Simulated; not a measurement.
# Charge state +3 of V_N in AlN (P6_3mc), part 2 of 2

Wanted: the geometry of V_N at charge +3 in AlN (P6_3mc), and the states that it brings. We take a cell of 96 host atoms with 1 N taken out.

Plane-wave PAW DFT, r2SCAN; relaxation and single points of a defect supercell at fixed charge in a uniform background.

So far: The structure; Relaxation, r2SCAN.

### 3. Levels and charges at this geometry

Level of this step: plane-wave PAW DFT, r2SCAN; single point of a charged defect supercell on the structure relaxed with r2SCAN; PAW set soft_1.

The relaxed structure is kept and the sampling changed to a 2×2×2 shifted mesh. This run also reports how far each state near the gap is spread.

The sampling is now a 2×2×2 shifted mesh.

Input file qp3.point/input.yaml:

```yaml
crystal:
  checkpoint: "../qp3.relax.run"
  host: checkpoint
total_charge: 3
basis:
  ecutwfc: 500
  xc_grid: 2
hamiltonian:
  xc: r2scan
  pseudopotentials: { kind: paw, paw: { folder: soft_1 } }
kpoints:
  mp_grid: { grid: [2, 2, 2], shift: [0.5, 0.5, 0.5] }
scf:
  occupations: { method: fermi_dirac, width: 0.01 }
  max_iter: 60
output:
  forces: true
  eigenvalues: true
  charged_corrections:
    epsilon: [4.49, 4.49, 4.72]
    static_epsilon: [8.15, 8.15, 9.65]
    defect_position: [0.666667, 0.5, 0.440398]
  eigenstates: { localisation: true }
  populations: true
  band_densities: [{ bands: [v1, v1] }, { bands: [c1, c1] }]
  write_density: true
  write_potential: true
  volumetric_format: npy
  elf: true
checkpoint:
  read: "../qp3.relax.run"
  write: "../qp3.point.run"
  compress: false
  write_wavefunctions: false
  write_every: 100000
```

Started as:

```sh
> dft run input.yaml --threads 8 --pin off --max-ram 15073MiB --backend cpu --events-out ev --progress --plain --runs-dir out
```

Numbers of over 12 decimals in the logs are rounded to 6 here.

Log:

```text
[...]
Warning: at least one further symmetry operation maps every atom of the structure, as the run holds it, onto an atom to within 2.60e-5 (fractional), and is not used: no operation is sought that the atoms, as the run holds them, miss by more than 2.00e-5, [...]
crystal.checkpoint: the structure is that of <dir>, a `relax` run, at its step 8: its result, under r2scan at a charge of 3 e; 95 atoms read, 0 with a starting moment; crystal.structure_sha256 for this input is
[...]
Crystal: 95 atoms, lattice volume = 998.542 Å³
Basis set: ecut = 500 eV, 25363 PW (Γ), exchange–correlation on 160×160×150 points (8 copies of the dense FFT grid, shifted against one another)
Bands: 283, of which v1, the nominal top of the filled ones, is band 188 counted from 1 (187 counted from 0)
Symmetry: 1 space group operations
[...]
k-points: 4 of 8 (time reversal used)
[...]
SCF iter   5: F=-44202.545866 eV  HF=-44202.545866 eV  |F-HF|=4.27e-8  |Δ(HF+E_count)|=   7.60e-8  Δρ=2.59e-6  dr2=6.75e-8  dr2_τ=1.05e-8  ethr=2.66e-11  ⟨swp⟩=12.5  Hψ=7304  notcnv=0
SCF 1 converged in 5 iterations: F = -44202.545866 eV  dr2 = 6.75e-8
[...]
SCF converged after 5 iterations
Free energy (F): -44202.545866 eV
[...]
Internal energy: -44202.545866 eV  (E = F + TS)
E sigma→0 (E₀):  -44202.545866 eV
Fermi energy:    7.844940 eV
[...]
--- Forces (eV/Å), atoms counted from 1 ---
  atom   1  Al    -0.00091531    -0.00662199     0.00152158
  atom   2  Al    -0.00042173    -0.00573807    -0.00148878
  [... 49 atoms left out ...]
  atom  52  Al    -0.00013876    -0.00573151    -0.00729590
  [... 5 atoms left out ...]
  atom  58  N      0.00076169     0.00686648     0.00134439
  [... 11 atoms left out ...]
  atom  70  N      0.00068420     0.01008274    -0.00100924
  [... 3 atoms left out ...]
  atom  74  Al    -0.00138577    -0.00125263    -0.00648528
  [... 2 atoms left out ...]
  atom  77  Al    -0.00381115     0.00660793    -0.00657891
  atom  78  Al     0.00316992     0.00634392    -0.00728422
  [... 3 atoms left out ...]
  atom  82  N      0.00043120     0.00220990    -0.00013497
  atom  83  N      0.00157047     0.00220838     0.00087877
  [... 10 atoms left out ...]
  atom  94  N      0.00370657     0.00265859     0.00317797
  atom  95  N     -0.00179559     0.00253923     0.00271636
  max |Σ_I F_I| component: 1.08e-2 eV/Å
[...]
F Makov-Payne    = n/a  (the rows are of the electrons' constant alone; dft place-levels tells what screens the charge)
[...]
--- Band table (eV) ---
[...]
[... further k-points left out ...]
--- Löwdin populations: 95 sites ---
  site symbol       q [e]
     0     Al      1.8418
     1     Al      1.8436
  [... 49 atoms left out ...]
    51     Al      1.8199
  [... 5 atoms left out ...]
    57      N      6.0569
  [... 11 atoms left out ...]
    69      N      6.0337
  [... 3 atoms left out ...]
    73     Al      1.8393
  [... 2 atoms left out ...]
    76     Al      1.8199
    77     Al      1.8198
  [... 3 atoms left out ...]
    81      N      6.0568
    82      N      6.0568
  [... 10 atoms left out ...]
    93      N      6.0336
    94      N      6.0336
  spilling = 0.008359 (of n_electrons = 376.000000)
--- Band densities, each state counted as filled ---
  window                                       electrons  max residual (eV)  cut levels
  bands: [v1, v1]                               2.000000             2.8e-9           0
  bands: [c1, c1]                               2.000000             3.3e-4           0
```

Wall time 61 s (8 threads of Arm Neoverse V2, shared host); peak memory 6.4 GiB.

Reading the cycles: dr2 is the Hartree energy of the density residual (eV), the measure of convergence; HF is the Harris–Foulkes estimate of the energy, which meets the free energy F at convergence.

Under r2SCAN at a 2×2×2 shifted mesh the largest force component on this structure is 0.01 eV/Å.

From eigenstates.tsv, first k-point; energies on the run's zero. The participation number counts the atoms that a state is spread over, of 95; bands count from 0.

| spin | band | energy (eV) | occupation | participation | largest share on | share |
| --- | --- | --- | --- | --- | --- | --- |
| both | 182 | 6.420 | 2.00 | 52.4 | N44 | 0.03 |
| both | 183 | 6.426 | 2.00 | 44.8 | N68 | 0.05 |
| both | 184 | 6.452 | 2.00 | 43.2 | N20 | 0.07 |
| both | 185 | 6.590 | 2.00 | 42.7 | N20 | 0.05 |
| both | 186 | 6.602 | 2.00 | 41.5 | N44 | 0.04 |
| both | 187 | 6.647 | 2.00 | 47.7 | N8 | 0.04 |
| both | 188 | 9.070 | 0.00 | 10.3 | Al77 | 0.17 |
| both | 189 | 12.063 | 0.00 | 12.6 | Al52 | 0.22 |
| both | 190 | 12.158 | 0.00 | 10.8 | Al77 | 0.20 |
| both | 191 | 12.219 | 0.00 | 39.2 | Al52 | 0.07 |
| both | 192 | 12.445 | 0.00 | 26.8 | Al74 | 0.14 |

Under r2SCAN at the first k-point of a 2×2×2 shifted mesh, the highest filled state is spread over 48 of 95 atoms, and the lowest empty one, 2.42 eV above it, is spread over 10 of 95 atoms.

Löwdin populations of the atoms near the centre, and their excess over far atoms of the same element, which can also hold differences between inequivalent host sites (the log counts sites from 0):

```
atom  distance from the centre (Å)  electrons  excess
Al77                          2.30      1.820  -0.024
Al78                          2.30      1.820  -0.024
Al52                          2.31      1.820  -0.024
Al74                          2.55      1.839  -0.004
 N94                          3.09      6.034  -0.022
 N95                          3.09      6.034  -0.022
 N82                          3.09      6.057   0.001
 N70                          3.09      6.034  -0.022
```

Smooth density of the highest filled band in the ac plane at fractional y = 0.500, through the centre, with atoms of Al and N within 0.45 Å of it.

Ten steps, logarithmic in the rise over the least value, from '0' (0.000 Å⁻³) to '9' (0.052 Å⁻³), each cell a mean:
```
013699742000000001344421000000
002579742000000001343321000000
002589742000000000122110000000
001466531000000000001000000000
000133311332100000000000000000
000000024675310000000001232100
000000024786310000000012454200
000000024785310000000012443100
000000024786310000000012332100
000011013554210000000001211000
001244321232100000000001100000
012578641000000000000000000000
002599731000000000000000000000
001479631000000000000000000000
002589741000000000000000000000
001467631000000000000000000000
000134311333100000000001110000
000000024675310000000012332100
000000125786310000000013454200
000000024786310000000013454200
000000014786310000000012453100
000001013554210000000001222000
001244321222100000000000110000
013577642000000001222210000000
```
Columns run along a (10.8 Å), rows up along c (10.0 Å). Atoms in or near the plane, at fractional coordinates: Al at (0.17, 0.25), Al at (0.33, 0.50), N at (0.17, 0.44), N at (0.33, 0.19), Al at (0.17, 0.75), Al at (0.33, 0.00), N at (0.17, 0.94), N at (0.33, 0.69), Al at (0.67, 0.18), Al at (0.87, 0.52), N at (0.84, 0.19), Al at (0.67, 0.76), Al at (0.84, 0.00), N at (0.67, 0.95) and more.

Smooth density of the lowest empty band in the ac plane at fractional y = 0.500, through the centre, with atoms of Al and N within 0.45 Å of it.

Ten steps, logarithmic in the rise over the least value, from '0' (0.00 Å⁻³) to '9' (0.11 Å⁻³), each cell a mean:
```
000001000000000000000000000000
000000000000000000000000000000
000000000000000000000000011000
000000000000000000000000122211
100000000000000000000000244432
100000000000000000100111366542
000000000010000001100135587531
000000000000000000000037984210
000000000000000012334324775200
000000000000001345667654343210
000000000000002467888888621111
000000000000003578999999841111
000001100001102578999999962111
000011100001102578999999862110
000000000001001467889887641000
000000000000001356788776420000
000000000000000235677653100000
000000000000000013455532442100
000000000000000000122115772000
000000000011000000000024665310
000000000010000000000011155421
000000000000000000000000244321
000000000000000000000000122210
000000000000000000000000000000
```
Columns run along a (10.8 Å), rows up along c (10.0 Å). Atoms in or near the plane, at fractional coordinates: Al at (0.17, 0.25), Al at (0.33, 0.50), N at (0.17, 0.44), N at (0.33, 0.19), Al at (0.17, 0.75), Al at (0.33, 0.00), N at (0.17, 0.94), N at (0.33, 0.69), Al at (0.67, 0.18), Al at (0.87, 0.52), N at (0.84, 0.19), Al at (0.67, 0.76), Al at (0.84, 0.00), N at (0.67, 0.95) and more.

Electrostatic potential energy in the ac plane at fractional y = 0.500, through the centre, with atoms of Al and N within 0.45 Å of it. With pseudopotentials it is smooth inside the atoms' cores, unlike the true potential.

Ten even steps from '0' (-34 eV) to '9' (12 eV), each cell a mean:
```
999610376896689999500276798689
999500277666899999600377666799
999843699888999999865799888999
999877799999999999876789999999
998667679999999998667668999999
997699768768999997699768668999
997689766103899997678665103899
998766685002899999766685002899
999988898436999999988898536899
999999998767899999999999766678
999999986676789999999997578668
999976876997689999999987599858
999610376896689999999987567668
999500277666899999999998766789
999843699888999999999999999999
999877899999999999999999999999
998667679999999999888899999999
997699768768999998765689768999
997689766103899997678666103899
999766685002899997699765001799
999988898536999998667677436999
999999998767999998866788777899
999999986676789999988886676689
999976876997689999854676898679
```
Columns run along a (10.8 Å; values clipped at the 3rd and 97th percentile), rows up along c (10.0 Å). Atoms in or near the plane, at fractional coordinates: Al at (0.17, 0.25), Al at (0.33, 0.50), N at (0.17, 0.44), N at (0.33, 0.19), Al at (0.17, 0.75), Al at (0.33, 0.00), N at (0.17, 0.94), N at (0.33, 0.69), Al at (0.67, 0.18), Al at (0.87, 0.52), N at (0.84, 0.19), Al at (0.67, 0.76), Al at (0.84, 0.00), N at (0.67, 0.95) and more.

From the caveats of place-levels on the r2SCAN run of this state at a 2×2×2 shifted mesh, each cut to its opening words:

- charge +3: it parts from the run that its charge is read beside by 3 carriers, of which the mean alone is read, by its potential at epsilon [4.49, 4.49, 4.72], taken for [...]
- charge +3: the far atoms show a dipole or second moment of the defect's charge, for which the correction takes or leaves out 0.1 eV: further moments aren't read, and the [...]
- charge +3: its displacements don't fall off away from the defect: farther atoms stand 0.016 Å off the host's places

### 4. Outcome

```
charge                                                                 : +3
total moment                                                           : none, the run has no spin polarisation
energy gained in the first finished relaxation of this state as set up : 5.03 eV, from the randomly displaced start
largest displacement from the ideal sites                              : 0.65 Å
atoms nearest to the centre                                            : Al 2.30, Al 2.30, Al 2.31, Al 2.55, N 3.09, N 3.09, N 3.09, N 3.09, N 3.09, N 3.10, N 3.11, N 3.11, N 3.11, N 3.12 Å
highest filled state at the first k-point                              : spread over 48 of 95 atoms
lowest empty state at the first k-point                                : 2.42 eV above it, spread over 10 of 95 atoms
```

In words: At charge +3 the cell relaxes by 5.03 eV from its start (a figure that depends in part on that start) in its first finished relaxation; after the last one (r2SCAN) atoms stand up to 0.65 Å from the ideal sites; at the first k-point the highest filled state is spread over 48 of 95 atoms and the lowest empty one lies 2.42 eV above it. place-levels (r2SCAN) holds charge +3 at 0 μB, and puts (+3/+2) at -0.02 eV above the valence top, with a gap of 4.87 eV. The energy fell by 5.027 eV from the randomly displaced start; against the sites as typed, Al74 ends farthest off, by 0.65 Å, once the mean shift is taken out. Against a neutral run at the same places, place-levels reads the difference in charge as narrow (1.53 Å where it is widest against the cell, wide from 1.61 Å); the carrier so read can be that of either run. Keep in mind: r2SCAN makes the gap too small and tends to spread out bound carriers.

[Logs are printed without paths, hosts, clocks, repeated set-up lines and the standing remarks that a program may print on its own settings, such as how far it seeks lower states.]

[Hosts, paths, dates, database ids (printed as entryN), source tags and the programs' standing remarks are cut or masked in the printed files.]

[A defect's name tells the site on which it was built; relaxed atoms can leave that site.]

[For some hosts the program warned that the k-mesh of the response run may be too coarse for force constants and the static dielectric constant; such warnings are not shown here.]
